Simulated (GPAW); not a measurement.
Records of electronic-structure calculations.

## BP: optical spectrum from first principles

The structure is cubic, space group F-43m (No. 216). Conventional cell: a = 4.538 Å, b = 4.538 Å, c = 4.538 Å, α = 90.00°, β = 90.00°, γ = 90.00°. Nearest to P lie 4 B at 1.97 Å. Nearest to B lie 4 P at 1.97 Å. Farther neighbours are not listed.

| Property | Result |
| --- | --- |
| method | DFT, PBE, plane-wave PAW (GPAW data sets), scalar-relativistic, RPA, optical limit (and 2 further levels or steps) |
| program | GPAW 26.7.0 |
| settings of one run | response mesh 13×13×13, line width 0.15 eV, local field cutoff 60 eV, cutoff 500 eV, RPA kernel |
| cost | 3 runs, 29 s in all on 1 thread of Arm Neoverse V2, shared host (the runs of this entry) |
| notes | Excitons and phonon-assisted transitions are missing; PBE gaps are as a rule too small, which pulls the onset down and ε∞ up. Distinct maxima of Im ε, read by a parabola through the highest points, lie at 5.78 eV (29), 6.63 eV (24) and 8.91 eV (6.6). |
| electronic dielectric constant ε∞, mean over x, y and z (by symmetry where fewer were run) (RPA) | 8.82 |
| main peak of Im epsilon, first axis | 5.78 eV |

At this level (PBE, RPA) BP has ε∞ = 8.82 and n = 2.99 at 1550 nm, and Im ε peaks at 5.8 eV. On the mesh the gap is 1.26 eV and the least direct gap 3.41 eV, so on this mesh the band edges lie at different points.

[Hosts, paths, dates, database ids (printed as entryN), source tags and the programs' standing remarks are cut or masked in the printed files.]
